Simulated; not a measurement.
# Calculated records

## Pa (I4/mmm, 1 atom in the cell): from the cell to its phonons

The structure is tetragonal, space group I4/mmm (No. 139). The conventional cell has a = 3.950 Å, b = 3.950 Å, c = 3.197 Å, α = 90.00°, β = 90.00°, γ = 90.00°. Nearest to Pa lie 10 Pa at 3.20 to 3.22 Å.

```xyz
1
Lattice="-1.9750 1.9750 1.5986 1.9750 -1.9750 1.5986 1.9750 1.9750 -1.5986" Properties=species:S:1:pos:R:3 pbc="T T T"
Pa    0.0000    0.0000    0.0000
```

| Quantity | Value |
| --- | --- |
| method | DFT PBEsol, scalar-relativistic, plane waves, PAW |
| program | unnamed code |
| settings of one run | cutoff 420 eV, 16×16×16 k-mesh, 4×4×4 q-mesh, Methfessel-Paxton occupations, smearing width 0.2 eV |
| cost | 3 runs, 2.6 min in all on 8 threads of AMD EPYC 7B13 (Zen 3), shared host (the runs of this entry) |
| notes | The volume was held at that of the database entry and not relaxed, so the modes belong to a cell under -6.10 GPa at this level. With no gap, or one that is small against the smearing, the frequencies hang on the k mesh and the smearing, most of all near Kohn anomalies. Spin-orbit coupling is left out, which can matter for the heavy elements here. These are harmonic frequencies at zero temperature: anharmonic shifts, linewidths and thermal expansion are left out. |
| space group after relaxation (within 0.01 Å) | I4/mmm |
| volume per atom | 24.9 Å³ |
| electronic character | no gap on this mesh |
| lowest mode on the q mesh (acoustic modes at Γ apart) | 5.7 cm⁻¹ |
| highest frequency on the path or at a solved wavevector | 119 cm⁻¹ |
| zero-point energy per atom | 14.6 meV |
| heat capacity at 300 K | 24.6 J/(mol atoms K) |
| vibrational entropy at 300 K | 50.6 J/(mol atoms K) |
| Debye temperature (second moment) | 151 K |
| imaginary modes on the 4×4×4 q mesh | none |

The structure is a minimum as far as tested: no mode is imaginary at the 13 irreducible wavevectors of the 4×4×4 mesh, and the softest away from the acoustic zeros lies at 6 cm⁻¹. The volume was held at that of the database entry and not relaxed, so the modes belong to a cell under -6.10 GPa at this level.

[Logs are printed without paths, hosts, clocks, repeated set-up lines and the standing remarks that a program may print on its own settings, such as how far it seeks lower states.]

[Hosts, paths, dates, database ids (printed as entryN), source tags and the programs' standing remarks are cut or masked in the printed files.]
